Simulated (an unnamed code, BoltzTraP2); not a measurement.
# CuI: band edges, effective masses and transport

How do electrons and holes move in CuI? Find the band edges, their curvature and the transport coefficients against doping.

Main program and level: unnamed code; DFT LDA, scalar-relativistic, plane waves, PAW.

This is a report of a sequence of runs, with most program output left out.

## (1) Starting point

Symmetry: Cmcm, No. 63, orthorhombic system. The conventional cell has a = 7.466 Å, b = 7.422 Å, c = 4.307 Å, α = 90.00°, β = 90.00°, γ = 90.00°. Nearest to Cu lie 2 Cu at 2.46 Å and 3 I at 2.58 to 2.59 Å. Nearest to I lie 3 Cu at 2.58 to 2.59 Å. Farther neighbours and most contacts between anions are not listed.

## (2) A first look on a coarse mesh

A cheap first run: it tells metal from semiconductor and sets the mesh and the occupations of what follows.

File input.yaml:

```yaml
crystal:
  lattice:
    - [3.733168, -3.711086, 0.0]
    - [3.733168, 3.711086, 0.0]
    - [0.0, 0.0, 4.306998]
  atoms:
    - { symbol: Cu, position: [0.420439, 0.579561, 0.75] }
    - { symbol: Cu, position: [0.579561, 0.420439, 0.25] }
    - { symbol: I, position: [0.770043, 0.229957, 0.75] }
    - { symbol: I, position: [0.229957, 0.770043, 0.25] }
kpoints:
  mp_grid: { grid: [4, 4, 4] }
hamiltonian:
  xc: lda
scf:
  occupations: { method: gaussian, width: 0.1 }
output:
  forces: true
  stress: true
  eigenvalues: true
```

Launch:

```
$ dft run input.yaml --threads 2 --pin off --max-ram 5120MiB --backend cpu --events-out ev --progress --plain --runs-dir out
```

Wall time 1.1 s (2 threads of AMD EPYC 9R45, shared host); peak memory 0.47 GiB; 2 s of CPU time.

A gap read on the k-mesh alone can miss the band edges.

This step gave:

```yaml
free_energy: -27823.1081 eV
pressure: -2.996 GPa
energy_per_atom: -6955.7770 eV
volume_per_atom: 29.83 Å³
vbm_k: 0, 0, 0
cbm_k: 0, 0, 0
gap_on_the_ground_state_mesh: 0.8575 eV
direct_gap_on_the_ground_state_mesh: 0.8575 eV
```

Force by atom:

| atom | x (eV/Å) | y (eV/Å) | z (eV/Å) | size |
| --- | --- | --- | --- | --- |
| Cu1 | 0.000 | -0.054 | 0.000 | 0.054 |
| Cu2 | 0.000 | 0.054 | 0.000 | 0.054 |
| I3 | 0.000 | 0.379 | 0.000 | 0.379 |
| I4 | 0.000 | -0.379 | 0.000 | 0.379 |

The cell starts stretched (-3.0 GPa), and the mesh shows a gap of 0.86 eV.

## (3) Relaxation

Gaps and masses hang on the geometry, which is therefore relaxed at this level first.

input.yaml, the sections that differ from step 2:

```yaml
kpoints:
  mp_grid: { grid: [6, 6, 6] }
scf:
  occupations: { method: gaussian, width: 0.02 }
output:
  forces: true
  stress: true
  eigenvalues: true
  write_density: true
  write_potential: true
  elf: true
  volumetric_format: npy
relax:
  adjacent_minimum: "off"
  f_tol: 0.005
  max_steps: 80
  cell: { stress_tol: 0.05 }
# crystal, hamiltonian: as in step 2
```

The job ended after 19 s (2 threads; peak memory 0.6 GiB).

The steps of the relaxation:

| step | energy less that of the first step (eV) | largest force component (eV/Å) | pressure (GPa) | volume (Å³) |
| --- | --- | --- | --- | --- |
| 1 | 0.0000 | 0.3900 | -3.04 | 119.34 |
| 2 | -0.1141 | 0.0881 | -0.40 | 107.80 |
| 3 | -0.1259 | 0.0539 | 0.92 | 98.94 |
| 4 | -0.1400 | 0.1158 | 0.62 | 99.17 |
| 5 | -0.1432 | 0.0098 | -0.14 | 100.42 |
| 6 | -0.1451 | 0.0303 | 0.05 | 98.87 |
| 7 | -0.1453 | 0.0012 | 0.00 | 98.60 |
| 8* | -0.1403 | 0.0013 | -0.02 | 98.60 |

Relaxation steps marked * repeat the geometry before them on a plane-wave basis chosen anew for their cell, so energy and pressure can jump there.

The run keeps the 8 symmetry operations that it works with, so distortions that break them were not tested.

| conventional cell, symmetrised | before | after | change |
| --- | --- | --- | --- |
| a (Å) | 7.466 | 6.676 | -10.6 % |
| b (Å) | 7.422 | 6.943 | -6.5 % |
| c (Å) | 4.307 | 4.254 | -1.2 % |
| volume (Å³/atom) | 29.83 | 24.65 | -17.4 % |

The atoms that moved most (Å, as changes of fractional coordinates times the final cell):

| atom | dx | dy | dz | length |
| --- | --- | --- | --- | --- |
| I3 | 0.000 | -0.096 | 0.000 | 0.096 |
| I4 | 0.000 | 0.096 | 0.000 | 0.096 |
| Cu1 | 0.000 | 0.038 | 0.000 | 0.038 |
| Cu2 | 0.000 | -0.038 | 0.000 | 0.038 |

The relaxed structure:

```xyz
4
Lattice="3.3381 -3.4714 0.0000 3.3381 3.4714 0.0000 0.0000 0.0000 4.2544" Properties=species:S:1:pos:R:3 pbc="T T T"
Cu    3.3381    0.5907    3.1908
Cu    3.3381   -0.5907    1.0636
I     3.3381   -1.9709    3.1908
I     3.3381    1.9709    1.0636
```

This step gave:

```yaml
free_energy: -27823.2632 eV
pressure: -0.01706 GPa
energy_per_atom: -6955.8158 eV
volume_per_atom: 24.65 Å³
gap_on_the_ground_state_mesh: 0.8180 eV
direct_gap_on_the_ground_state_mesh: 0.8180 eV
```

Electrostatic potential energy in the ab plane of the cell as run, not the conventional one, at fractional z = 0.250, with atoms of Cu and I within 0.2 Å of it. With pseudopotentials it is smooth inside the atoms' cores, unlike the true potential.

Values in eV, 14 rows by 14 columns, each cell a mean:
```
  6  -5 -10 -10 -10  -2   8  12  13  14  14  14  13  11
 -2  -9   1   7  -2 -10   3  11  13  14  14  14  13  10
 -6  -5  12  14   7 -10   0  10  13  14  14  14  12   9
 -5  -6  10  13   3 -11   1  10  12  13  13  13  12   9
  1 -10  -7  -5 -11  -6   5   9   9  10  12  13  13  10
  9   1  -6  -7  -3   4   4  -2  -8  -3   7  11  12  12
 12  10   8   7   8   6  -7 -28 -35 -29  -6   8  12  13
 13  13  12  12  11   5 -20 -39 -40 -39 -18   6  12  13
 14  14  13  13  12   5 -20 -39 -40 -39 -16   6  12  13
 14  14  14  13  12   9  -5 -25 -33 -23  -1  10  12  13
 14  14  14  14  13  11   8   1  -2   3   9  12  13  13
 13  13  13  13  13  13  12  11  10  11  12  13  13  13
 13  12  11  11  11  12  13  13  13  13  13  13  13  13
 11   8   3   2   4   9  12  13  14  14  14  14  13  13
```
Columns run along a (4.8 Å; values clipped at the 3rd and 97th percentile), rows up along b (4.8 Å). Atoms in or near the plane, at fractional coordinates: Cu at (0.59, 0.41), I at (0.22, 0.78).

Valence density in the ab plane of the cell as run, not the conventional one, at fractional z = 0.250, with atoms of Cu and I within 0.2 Å of it. It is the smooth field of the valence electrons, not physical close to the nuclei.

Ten steps, logarithmic in the rise over the least value, from '0' (0 e/Å³) to '9' (43 e/Å³), each cell a mean:
```
11232110000000
13565210000000
24776310000000
24676210000000
12443210000000
01221112220000
00011125752000
00000148983100
00000148973100
00000024541000
00000001210000
00000000000000
00000000000000
00111000000000
```
Columns run along a (4.8 Å), rows up along b (4.8 Å). Atoms in or near the plane, at fractional coordinates: Cu at (0.59, 0.41), I at (0.22, 0.78).

ELF in the ab plane of the cell as run, not the conventional one, at fractional z = 0.250, with atoms of Cu and I within 0.2 Å of it. It is the smooth field of the valence electrons, not physical close to the nuclei.

Ten even steps from '0' (0.02) to '9' (0.80), each cell a mean:
```
88878885100015
87535786200038
86343676200159
86323675210149
98656653111038
98776531221115
57775323432111
13442126962110
00111126952110
00001123322110
00000111211110
01232111111100
15787420000000
68999962000001
```
Columns run along a (4.8 Å), rows up along b (4.8 Å). Atoms in or near the plane, at fractional coordinates: Cu at (0.59, 0.41), I at (0.22, 0.78).

## (4) Relaxation

This relaxation starts from the cell in which the run before ended, with a plane-wave basis chosen for that cell.

input.yaml, the sections that differ from step 3:

```yaml
crystal:
  lattice:
    - [3.338104249, -3.4714174009, 0.0]
    - [3.338104249, 3.4714174009, 0.0]
    - [0.0, 0.0, 4.2543698302]
  atoms:
    - { symbol: Cu, position: [0.4149238184, 0.5850761816, 0.75] }
    - { symbol: Cu, position: [0.5850761816, 0.4149238184, 0.25] }
    - { symbol: I, position: [0.7838772079, 0.2161227921, 0.75] }
    - { symbol: I, position: [0.2161227921, 0.7838772079, 0.25] }
# kpoints, hamiltonian, scf, output, relax: as in step 3
```

Run time: 4.1 s. Hardware: 2 threads; peak memory 0.55 GiB; 7.9 s of CPU time.

Little changed from the start: no atom moved by 0.005 Å and no cell edge by 0.1 %.

## (5) Tight relaxation

The runs that follow take small differences, which need a base closer to rest than an ordinary relaxation gives.

input.yaml, the sections that differ from step 4:

```yaml
scf:
  occupations: { method: fixed }
output:
  forces: true
  stress: true
  eigenvalues: true
relax:
  adjacent_minimum: "off"
  f_tol: 0.001
  max_steps: 60
  cell: { stress_tol: 0.01 }
# crystal, kpoints, hamiltonian: as in step 4
```

Wall time 10 s (2 threads); peak memory 0.55 GiB.

The steps of the relaxation:

| step | energy less that of the first step (eV) | largest force component (eV/Å) | pressure (GPa) | volume (Å³) |
| --- | --- | --- | --- | --- |
| 1 | 0.0000 | 0.0012 | -0.02 | 98.60 |
| 2 | -0.0001 | 0.0008 | 0.01 | 98.43 |
| 3 | -0.0001 | 0.0033 | 0.02 | 98.32 |
| 4 | -0.0001 | 0.0072 | -0.04 | 98.31 |
| 5 | -0.0001 | 0.0003 | 0.00 | 98.32 |
| 6* | 0.0000 | 0.0003 | 0.00 | 98.32 |

Relaxation steps marked * repeat the geometry before them on a plane-wave basis chosen anew for their cell, so energy and pressure can jump there. Relaxation step 4 was tried and not accepted.

Forces are held to the 8 operations that the run works with; a distortion that breaks them can't arise in this run.

| conventional cell, symmetrised | before | after | change |
| --- | --- | --- | --- |
| a (Å) | 6.676 | 6.659 | -0.3 % |
| b (Å) | 6.943 | 6.937 | -0.1 % |
| c (Å) | 4.254 | 4.257 | +0.1 % |
| volume (Å³/atom) | 24.65 | 24.58 | -0.3 % |

Numbers from this step:

```yaml
pressure: -6.98e-4 GPa
volume_per_atom: 24.58 Å³
gap_on_the_ground_state_mesh: 0.8172 eV
direct_gap_on_the_ground_state_mesh: 0.8172 eV
```

## (6) Bands over the whole zone

Transport needs the bands over the whole zone. They are solved at fixed density on 12×12×14 points, with empty bands.

File input.yaml:

```yaml
crystal:
  lattice:
    - [3.3293817427, -3.4685827748, 0.0]
    - [3.3293817427, 3.4685827748, 0.0]
    - [0.0, 0.0, 4.2567156956]
  atoms:
    - { symbol: Cu, position: [0.414817983, 0.585182017, 0.75] }
    - { symbol: Cu, position: [0.585182017, 0.414817983, 0.25] }
    - { symbol: I, position: [0.7840777713, 0.2159222287, 0.75] }
    - { symbol: I, position: [0.2159222287, 0.7840777713, 0.25] }
kpoints:
  mp_grid: { grid: [6, 6, 6] }
  band_path:
    path:
      - [[0.0, 0.0, 0.0], [-0.5, 0.5, 0.0], [-0.48033666, 0.51966334, 0.0]]
      - [[0.48033666, 0.48033666, 0.0], [0.0, 0.0, 0.0], [0.0, 0.0, 0.5], [0.48033666, 0.48033666, 0.5]]
      - [[-0.48033666, 0.51966334, 0.5], [-0.5, 0.5, 0.5], [-0.5, 0.5, 0.0]]
      - [[0.0, 0.0, 0.0], [0.0, 0.5, 0.0], [0.0, 0.5, 0.5], [0.0, 0.0, 0.5], [-0.5, 0.5, 0.5]]
    npoints: 8
hamiltonian:
  xc: lda
scf:
  occupations: { method: gaussian, width: 0.01 }
  n_extra_bands: 10
output:
  eigenvalues: true
  boltztrap: { nscf_kmesh: [12, 12, 14] }
checkpoint:
  read: start.run
  write: ck
  compress: false
  write_wavefunctions: false
  write_every: 100000
```

The job ended after 9.9 s (2 threads; peak memory 0.92 GiB; 19 s of CPU time).

The electronic bands at the labelled points (eV, zero at the Fermi level of the run; v1 is the highest filled band, c1 the lowest empty one):

| point | v4 | v3 | v2 | v1 | c1 | c2 | c3 | c4 |
| --- | --- | --- | --- | --- | --- | --- | --- | --- |
| Γ | -2.17 | -2.13 | -1.62 | -0.41 | 0.41 | 0.81 | 1.53 | 4.17 |
| halfway | -2.58 | -2.03 | -1.81 | -1.14 | 1.63 | 2.29 | 2.90 | 3.41 |
| Y | -2.56 | -1.61 | -1.37 | -0.82 | 0.76 | 2.21 | 3.09 | 4.63 |
| halfway | -2.56 | -1.62 | -1.36 | -0.82 | 0.76 | 2.22 | 3.09 | 4.63 |
| C0 | -2.56 | -1.64 | -1.34 | -0.81 | 0.77 | 2.22 | 3.10 | 4.62 |
| jump to Σ0 | -2.56 | -1.64 | -1.34 | -0.81 | 0.77 | 2.22 | 3.10 | 4.62 |
| halfway | -2.58 | -2.19 | -1.15 | -0.62 | 1.05 | 2.24 | 2.48 | 3.74 |
| Γ | -2.17 | -2.13 | -1.62 | -0.41 | 0.41 | 0.81 | 1.53 | 4.17 |
| halfway | -2.23 | -2.06 | -1.92 | -1.73 | 1.47 | 1.76 | 2.95 | 4.88 |
| Z | -2.60 | -2.60 | -2.33 | -2.33 | 3.23 | 3.23 | 3.40 | 3.40 |
| halfway | -2.62 | -2.62 | -1.68 | -1.68 | 2.75 | 2.75 | 3.55 | 3.55 |
| A0 | -2.58 | -2.58 | -2.35 | -2.35 | 3.87 | 3.87 | 4.87 | 4.87 |
| jump to E0 | -2.58 | -2.58 | -2.35 | -2.35 | 3.87 | 3.87 | 4.87 | 4.87 |
| halfway | -2.58 | -2.58 | -2.35 | -2.35 | 3.87 | 3.87 | 4.90 | 4.90 |
| T | -2.58 | -2.58 | -2.36 | -2.36 | 3.88 | 3.88 | 4.91 | 4.91 |
| halfway | -2.44 | -2.17 | -2.04 | -1.93 | 2.54 | 3.02 | 4.77 | 5.14 |
| Y | -2.56 | -1.61 | -1.37 | -0.82 | 0.76 | 2.21 | 3.09 | 4.63 |
| jump to Γ | -2.17 | -2.13 | -1.62 | -0.41 | 0.41 | 0.81 | 1.53 | 4.17 |
| halfway | -2.43 | -2.02 | -1.84 | -0.78 | 1.33 | 1.63 | 2.14 | 3.77 |
| S | -2.56 | -2.04 | -1.89 | -1.19 | 1.92 | 2.64 | 3.02 | 3.39 |
| halfway | -2.35 | -2.02 | -1.88 | -1.77 | 2.03 | 2.27 | 3.46 | 4.04 |
| R | -2.63 | -2.63 | -1.74 | -1.74 | 1.41 | 1.41 | 2.82 | 2.82 |
| halfway | -2.62 | -2.62 | -1.97 | -1.97 | 2.17 | 2.17 | 3.33 | 3.33 |
| Z | -2.60 | -2.60 | -2.33 | -2.33 | 3.23 | 3.23 | 3.40 | 3.40 |
| halfway | -2.57 | -2.57 | -2.35 | -2.35 | 1.78 | 1.78 | 3.96 | 3.96 |
| T | -2.58 | -2.58 | -2.36 | -2.36 | 3.88 | 3.88 | 4.91 | 4.91 |

The path shows a direct gap of 0.82 eV (valence top at Γ, conduction bottom at Γ).

## (7) Locating the extrema

An extremum need not lie on a mesh point. Small steps around each candidate give slope and curvature, and a Newton step moves towards the true extremum.

input.yaml, the sections that differ from step 6:

```yaml
kpoints:
  mp_grid: { grid: [6, 6, 6] }
output:
  eigenvalues: true
  eigenstates:
    kpoints:
      - [0.0, -0.5, 0.428571429]
      - [0.027933858, -0.472066142, 0.428571429]
      - [-0.029101769, -0.470898231, 0.428571429]
      - [0.0, -0.5, 0.464285714]
      - [-0.000825838, -0.459669722, 0.428571429]
      - [0.040330278, -0.500825838, 0.428571429]
      - [0.01975222, -0.48024778, 0.453825242]
      - [0.01975222, -0.48024778, 0.403317615]
      - [-0.020578058, -0.479421942, 0.453825242]
      - [-0.020578058, -0.479421942, 0.403317615]
      - [-0.027933858, -0.527933858, 0.428571429]
      - [0.029101769, -0.529101769, 0.428571429]
      - [0.0, -0.5, 0.392857143]
      - [0.000825838, -0.540330278, 0.428571429]
      - [-0.040330278, -0.499174162, 0.428571429]
      - [-0.01975222, -0.51975222, 0.403317615]
      - [-0.01975222, -0.51975222, 0.453825242]
      - [0.020578058, -0.520578058, 0.403317615]
      - [0.020578058, -0.520578058, 0.453825242]
# crystal, hamiltonian, scf, checkpoint: as in step 6
```

Elapsed: 2 s, on 2 threads; peak memory 0.53 GiB; 3.7 s of CPU time.

## (8) Search between mesh points

input.yaml, the sections that differ from step 7:

```yaml
output:
  eigenvalues: true
  eigenstates:
    kpoints:
      - [0.0, -0.5, 0.457246727]
      - [0.009311286, -0.490688714, 0.457246727]
      - [-0.00970059, -0.49029941, 0.457246727]
      - [0.0, -0.5, 0.469151488]
      - [-0.000275279, -0.486556574, 0.457246727]
      - [0.013443426, -0.500275279, 0.457246727]
      - [0.006584073, -0.493415927, 0.465664664]
      - [0.006584073, -0.493415927, 0.448828789]
      - [-0.006859353, -0.493140647, 0.465664664]
      - [-0.006859353, -0.493140647, 0.448828789]
      - [-0.009311286, -0.509311286, 0.457246727]
      - [0.00970059, -0.50970059, 0.457246727]
      - [0.0, -0.5, 0.445341965]
      - [0.000275279, -0.513443426, 0.457246727]
      - [-0.013443426, -0.499724721, 0.457246727]
      - [-0.006584073, -0.506584073, 0.448828789]
      - [-0.006584073, -0.506584073, 0.465664664]
      - [0.006859353, -0.506859353, 0.448828789]
      - [0.006859353, -0.506859353, 0.465664664]
# crystal, kpoints, hamiltonian, scf, checkpoint: as in step 7
```

It took 2 s on 2 threads; peak memory 0.53 GiB.

## (9) Effective masses

Central differences along 13 directions give the curvature at each extremum. Two step lengths are used, which the caption names.

input.yaml, the sections that differ from step 8:

```yaml
output:
  eigenvalues: true
  eigenstates:
    kpoints:
      - [0.0, 0.0, 0.0]
      - [0.0042391, 0.0042391, 0.0]
      - [-0.004416337, 0.004416337, 0.0]
      - [0.0, 0.0, 0.005419819]
      - [-0.000125325, 0.006120318, 0.0]
      - [0.006120318, -0.000125325, 0.0]
      - [0.002997497, 0.002997497, 0.003832391]
      - [0.002997497, 0.002997497, -0.003832391]
      [... 204 more points cut here ...]
# crystal, kpoints, hamiltonian, scf, checkpoint: as in step 8
```

Run time: 6.1 s. Hardware: 2 threads; peak memory 0.69 GiB; 12 s of CPU time.

This step gave:

```yaml
gap: 0.8172 eV
least_direct_gap_at_the_extrema: 0.8172 eV
```

Principal masses from central differences at 0.008 and 0.03 1/Å; none where several bands meet, where no mass tensor could be fitted or where the gap at the point is too small for a parabola. Band extrema:

| band | point | k1 | k2 | k3 | valleys in the zone | degeneracy | E - E_VBM (eV) | direct gap there (eV) | m1 (m_e) | m2 (m_e) | m3 (m_e) | DOS mass of one valley (m_e) | conductivity mass (m_e) | non-parabolicity (1/eV) |
| --- | --- | --- | --- | --- | --- | --- | --- | --- | --- | --- | --- | --- | --- | --- |
| conduction | Γ | 0 | 0 | 0 | 1 | 1 | 0.8172 | 0.8172 | 0.139 | 0.184 | 0.84 | 0.278 | 0.217 | - |
| conduction | Y | -0.5 | -0.5 | 0 | 1 | 1 | 1.17 | 1.578 | 0.138 | 0.249 | 1.6 | 0.38 | 0.252 | - |
| conduction | (0,-0.5,0.46) | 0 | -0.5 | 0.4593 | 4 | 1 | 1.79 | 3.104 | 0.283 | 0.508 | 1.35 | 0.579 | 0.481 | - |
| valence | Γ | 0 | 0 | 0 | 1 | 1 | 0 | 0.8172 | 0.131 | 0.539 | 2.61 | 0.57 | 0.305 | - |

Cartesian directions of the cell. Directional masses, by row:

| band | point | branch from the edge | offset from the edge (eV) | m along 100 (m_e) | m along 010 (m_e) | m along 001 (m_e) | m along 110 (m_e) | m along 101 (m_e) | m along 011 (m_e) | m along 111 (m_e) |
| --- | --- | --- | --- | --- | --- | --- | --- | --- | --- | --- |
| conduction | Γ | 1 | 0 | 0.832 | 0.184 | 0.139 | 0.302 | 0.239 | 0.158 | 0.217 |
| conduction | Y | 1 | 0 | 1.59 | 0.249 | 0.138 | 0.432 | 0.254 | 0.177 | 0.252 |
| conduction | (0,-0.5,0.46) | 1 | 0 | 0.538 | 0.419 | 0.506 | 1.27 | 0.522 | 0.459 | 0.856 |
| conduction | (0,-0.5,0.46) | 2 | 0.0985 | 1.05 | 0.175 | 0.728 | 0.289 | 0.858 | 0.282 | 0.362 |
| valence | Γ | 1 | 0 | 2.62 | 0.539 | 0.131 | 0.894 | 0.25 | 0.211 | 0.305 |

The refined gap is 0.817 eV, within a few meV of the value on the ground-state mesh. Spin–orbit coupling is left out, and with these heavy atoms it can move the edges and change the masses.

(Continued in part 2 of 2.)

[Launcher and loader lines and one remark on files are left out of these logs.]

[Logs are printed without paths, hosts, clocks, repeated set-up lines and the standing remarks that a program may print on its own settings, such as how far it seeks lower states.]

[Hosts, paths, dates, database ids (printed as entryN), source tags and the programs' standing remarks are cut or masked in the printed files.]
